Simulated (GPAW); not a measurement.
# Quasiparticle gap of CrSe2 (2H monolayer) in GPAW

Aim: the G0W0 gap of CrSe2 (2H monolayer) on PBE, step by step.

Method: PBE and many-body steps on it, plane waves, in GPAW 26.7.0.

**Experimental background.**

- Gap 0.93 eV: quasiparticle gap from STS of second-layer CrSe2 on MoSe2; scanning tunneling spectroscopy; monolayer (second-layer CrSe2 on first-layer MoSe2, vertical heterostructure) on MoSe2 monolayer on HOPG (“Phase-selective in-plane heteroepitaxial growth of H-phase CrSe2”, 2024, pmc:10897461).

This is a report of a sequence of runs, with most program output left out.

## Step 1: The starting structure

The cell holds 3 atoms: 1 Cr and 2 Se. Cell: a = 3.411 Å, b = 3.411 Å, c = 14.300 Å, α = 90.0°, β = 90.0°, γ = 120.0°. Vacuum lies along c.

The start is a generated structure, not a measured one.

## Step 2: Relaxation

This step: GPAW 26.7.0; DFT, PBE, plane waves, PAW.

Gaps follow bond lengths, so the structure is brought to rest first.

Contents of run.py:

```python
import json
import numpy as np
from gpaw.mpi import world
from ase import Atoms
from ase.constraints import FixSymmetry
from ase.filters import FrechetCellFilter
from ase.optimize import BFGS
from gpaw import GPAW, PW, FermiDirac

atoms = Atoms(['Cr', 'Se', 'Se'],
    cell=[[3.4107031100, 0.0000000000, 0.0000000000],
      [-1.7053515550, 2.9537555380, 0.0000000000],
      [0.0000000000, 0.0000000000, 14.3000000000]],
    scaled_positions=[[0.3333333333, 0.6666666667, 0.5000000000],
      [0.6666666667, 0.3333333333, 0.6164382979],
      [0.6666666667, 0.3333333333, 0.3835617021]],
    pbc=(True, True, False))
atoms.set_constraint(FixSymmetry(atoms))
atoms.calc = GPAW(mode=PW(550),
    xc='PBE',
    kpts={'size': (9, 9, 1), 'gamma': True},
    occupations=FermiDirac(0.02),
    convergence={'density': 1e-5},
    txt='relax.txt')
steps = []
opt = BFGS(FrechetCellFilter(atoms, mask=[1, 1, 0, 0, 0, 1]), logfile='bfgs.log')
opt.attach(lambda: steps.append([atoms.get_potential_energy(), atoms.cell[:], atoms.positions.copy(), atoms.get_forces()]))
converged = opt.run(fmax=0.03, steps=50)
res = {'converged': bool(converged), 'steps': steps, 'cell': atoms.cell[:], 'frac': atoms.get_scaled_positions()}

if world.rank == 0:
    with open('result.json', 'w') as f:
        json.dump(res, f, default=lambda x: x.tolist())
```

Run with:

```
$ mpirun -n 4 gpaw python run.py
```

Wall time 52 s (4 MPI ranks of Arm Neoverse V1, shared host); peak memory 0.92 GiB.

Relaxation path:

```
step  energy less that of the first step (eV)  largest force (eV/Å)
   1                                   0.0000                1.6913
   2                                  -0.1509                1.4039
   3                                  -0.4259                1.1220
   4                                  -0.4775                0.0936
   5                                  -0.4831                0.2063
   6                                  -0.4903                0.2724
   7                                  -0.4959                0.2039
   8                                  -0.4984                0.0649
   9                                  -0.4987                0.0067
```

The atoms that moved most (Å):

```
atom     dx     dy      dz  length
 Se3  0.000  0.000   0.092   0.092
 Se2  0.000  0.000  -0.092   0.092
```

The relaxed structure:

```cif
data_structure
_symmetry_space_group_name_H-M 'P 1'
_symmetry_Int_Tables_number 1
_cell_length_a 3.2103
_cell_length_b 3.2103
_cell_length_c 14.3000
_cell_angle_alpha 90.000
_cell_angle_beta 90.000
_cell_angle_gamma 120.000
_cell_volume 127.63
loop_
_atom_site_label
_atom_site_type_symbol
_atom_site_fract_x
_atom_site_fract_y
_atom_site_fract_z
_atom_site_occupancy
Cr1 Cr 0.33333 0.66667 0.50000 1
Se2 Se 0.66667 0.33333 0.60999 1
Se3 Se 0.66667 0.33333 0.39001 1
```

## Step 3: Ground state

The ground-state density comes first.

Contents of run.py:

```python
import json
import numpy as np
from gpaw.mpi import world
from ase import Atoms
from gpaw import GPAW, PW, FermiDirac

atoms = Atoms(['Cr', 'Se', 'Se'],
    cell=[[3.2102726386, 0.0000000000, 0.0000000000],
      [-1.6051363193, 2.7801776581, 0.0000000000],
      [0.0000000000, 0.0000000000, 14.3000000000]],
    scaled_positions=[[0.3333333333, 0.6666666667, 0.5000000000],
      [0.6666666667, 0.3333333333, 0.6099937607],
      [0.6666666667, 0.3333333333, 0.3900062393]],
    pbc=(True, True, False))
calc = GPAW(mode=PW(450),
    xc='PBE',
    kpts={'size': (12, 12, 1), 'gamma': True},
    occupations=FermiDirac(0.001),
    nbands=-7,
    convergence={'density': 1e-6, 'bands': -3},
    maxiter=100,
    txt='gs.txt')
atoms.calc = calc
res = {'energy': atoms.get_potential_energy()}
kpts = calc.get_ibz_k_points()
res['kpts'] = kpts
res['eigenvalues'] = [calc.get_eigenvalues(kpt=k) for k in range(len(kpts))]
res['n_electrons'] = calc.get_number_of_electrons()
calc.write('gs.gpw')

if world.rank == 0:
    with open('result.json', 'w') as f:
        json.dump(res, f, default=lambda x: x.tolist())
```

Run with:

```
$ mpirun -n 4 gpaw python run.py
```

Run time: 8.2 s. Hardware: 4 MPI ranks; peak memory 0.68 GiB.

Numbers from this step:

```
total energy               : -17.80 eV
gap                        : 0.7412 eV
k of the valence top       : 0.3333, 0.3333, 0
k of the conduction bottom : 0.3333, 0.3333, 0
least direct gap           : 0.7412 eV
```

The gap is direct, at (0.333, 0.333, 0.000).

## Step 4: Empty states on the mesh, 12×12×1 mesh, 217 bands

The sums over transitions need many empty states on a uniform mesh; this step solves for them.

Contents of run.py:

```python
import json
import numpy as np
from gpaw.mpi import world
from gpaw import GPAW

calc = GPAW('gs.gpw').fixed_density(kpts={'size': (12, 12, 1), 'gamma': True},
    parallel={'domain': 1, 'band': 1},
    txt='nscf.txt')
calc.diagonalize_full_hamiltonian(nbands=217)
calc.write('full.gpw', mode='all')
res = {}
kpts = calc.get_ibz_k_points()
res['kpts'] = kpts
res['eigenvalues'] = [calc.get_eigenvalues(kpt=k) for k in range(len(kpts))]
res['n_electrons'] = calc.get_number_of_electrons()

if world.rank == 0:
    with open('result.json', 'w') as f:
        json.dump(res, f, default=lambda x: x.tolist())
```

Run with:

```
$ mpirun -n 4 gpaw python run.py
```

Elapsed: 100 s, on 4 MPI ranks; peak memory 3.3 GiB.

This step gave:

```
gap                                                           : 0.7412 eV
k of the valence top                                          : 0.3333, 0.3333, 0
k of the conduction bottom                                    : 0.3333, 0.3333, 0
least direct gap                                              : 0.7412 eV
k points computed                                             : 19
lowest point of the top converged band, above the valence top : 75.6645 eV
```

On this mesh the gap is 0.741 eV.

## Step 5: Screening and self-energy, 12×12×1 mesh, 96 bands, screening to 48 eV

Now the one-shot GW correction: screening in the RPA, then the self-energy of the levels asked for.

This step: G0W0 on PBE, plane waves, PAW.

Contents of run.py:

```python
import json
import numpy as np
from gpaw.mpi import world
from gpaw.response.g0w0 import G0W0

gw = G0W0('full.gpw',
    filename='gw',
    kpts=[0, 9],
    bands=(7, 11),
    ecut=48,
    nbands=96,
    truncation='2D',
    integrate_gamma='sphere',
    q0_correction=True,
    frequencies={'type': 'nonlinear', 'domega0': 0.15, 'omega2': 15.0},
    eta=0.1,
    nblocksmax=True)
gw.calculate()
res = {mode: {k: v for k, v in r.items() if k != 'sigma_eskwn'}
       for mode, r in gw.all_results.items()}

if world.rank == 0:
    with open('result.json', 'w') as f:
        json.dump(res, f, default=lambda x: x.tolist())
```

Run with:

```
$ mpirun -n 4 gpaw python run.py
```

Run time: 2.5 min. Hardware: 4 MPI ranks; peak memory 2 GiB; 10 min of CPU time.

This step gave:

| Item | Value |
| --- | --- |
| G0W0 gap on the points computed | 1.224 eV |
| least direct G0W0 gap on the computed points | 1.224 eV |
| Z at the valence top | 0.6331 |
| Z at the conduction bottom | 0.6163 |
| starting gap on the mesh | 0.7412 eV |
| k of the valence top | 0.3333, 0.3333, 0 |
| k of the conduction bottom | 0.3333, 0.3333, 0 |

The gap on the mesh goes from 0.74 eV to 1.22 eV, a correction of +0.48 eV.

Limits: finite bands, cutoff and mesh; no spin polarisation; d states lean on the start; no spin-orbit coupling. v1 is the top filled band, c1 the lowest empty one. The levels before and after the correction (eV, zero at the valence-band top of each column):

|  | conduction bottom | valence top |
| --- | --- | --- |
| Kohn-Sham | 0.74 | 0.00 |
| G0W0 | 1.22 | 0.00 |

```csv
,level,energy (eV)
Kohn-Sham,(0.333 0.333 0) v2,-1.604
Kohn-Sham,(0.333 0.333 0) v1,0.000
Kohn-Sham,(0.333 0.333 0) c1,0.741
Kohn-Sham,(0.333 0.333 0) c2,1.703
G0W0,(0.333 0.333 0) v2,-1.990
G0W0,(0.333 0.333 0) v1,0.000
G0W0,(0.333 0.333 0) c1,1.224
G0W0,(0.333 0.333 0) c2,2.197
```

## Step 6: Where the time went

Times are wall times on 4 MPI ranks of Arm Neoverse V1, shared host, good to a factor of about two.

| step | time | share | memory (GiB) |
| --- | --- | --- | --- |
| relaxation | 52 s | 17 % | 0.92 |
| ground state | 8.2 s | 3 % | 0.68 |
| empty states on the mesh | 100 s | 32 % | 3.3 |
| screening and self-energy | 2.5 min | 48 % | 2.0 |

## Step 7: Summary of results

| Item | Value |
| --- | --- |
| PBE gap | 0.74 eV, direct |
| G0W0 gap on the mesh | 1.22 eV |
| GW settings | 12×12×1 mesh, 96 bands, screening to 48 eV, full frequency, Hilbert transform |
| known limits | not at the basis limit; no spin polarisation; d states lean on the start; no spin-orbit coupling |

**Reading.** G0W0 moves the gap on the mesh from 0.74 eV to 1.22 eV (+0.48 eV), with Z of 0.63 and 0.62 at the edges. Only 2 of the mesh's irreducible points were corrected, so a valley elsewhere could overtake. The dearest step here is «screening and self-energy». Against experiment, by G0W0@PBE: the gap of 1.22 eV lies +0.29 eV from the measured 0.93 eV (electronic, on MoSe2 monolayer on HOPG, 2024). The computed sheet is free-standing; a substrate or cover screens it further and lowers both gap and binding, while the exciton line moves little. The calculation has static nuclei and no excitons; a measured gap holds zero-point and thermal motion, which mostly lowers it. Bands and cutoff are finite, so the gap is not at the basis limit. The miss can reach some tenths of an eV and take either sign; the mesh is an error of its own. These stock PAW sets were not made for GW; the filled d or f shell of Se lies in the frozen core, which bears on start and correction. In the G0W0 run levels were corrected at 2 k points alone, so a gap called «on the mesh» is the least over those, and an edge elsewhere would be missed. The runs have no spin polarisation. For a closed low-spin shell that is the natural state; where a d or f shell is open it is a constraint, and the gap is then not the crystal's own. With d states at the gap, one-shot GW leans hard on its start. The many-body steps are scalar-relativistic: spin-orbit coupling is not in them.

[Paths, hosts, dates, memory and timing lines, banners, echoed tables and standing remarks are left out of the program output.]

[Logs are printed without paths, hosts, clocks, repeated set-up lines and the standing remarks that a program may print on its own settings, such as how far it seeks lower states.]

[Runs of the session that timed out or met a known fault of the program may be left out.]

[Hosts, paths, dates, database ids (printed as entryN), source tags and the programs' standing remarks are cut or masked in the printed files.]
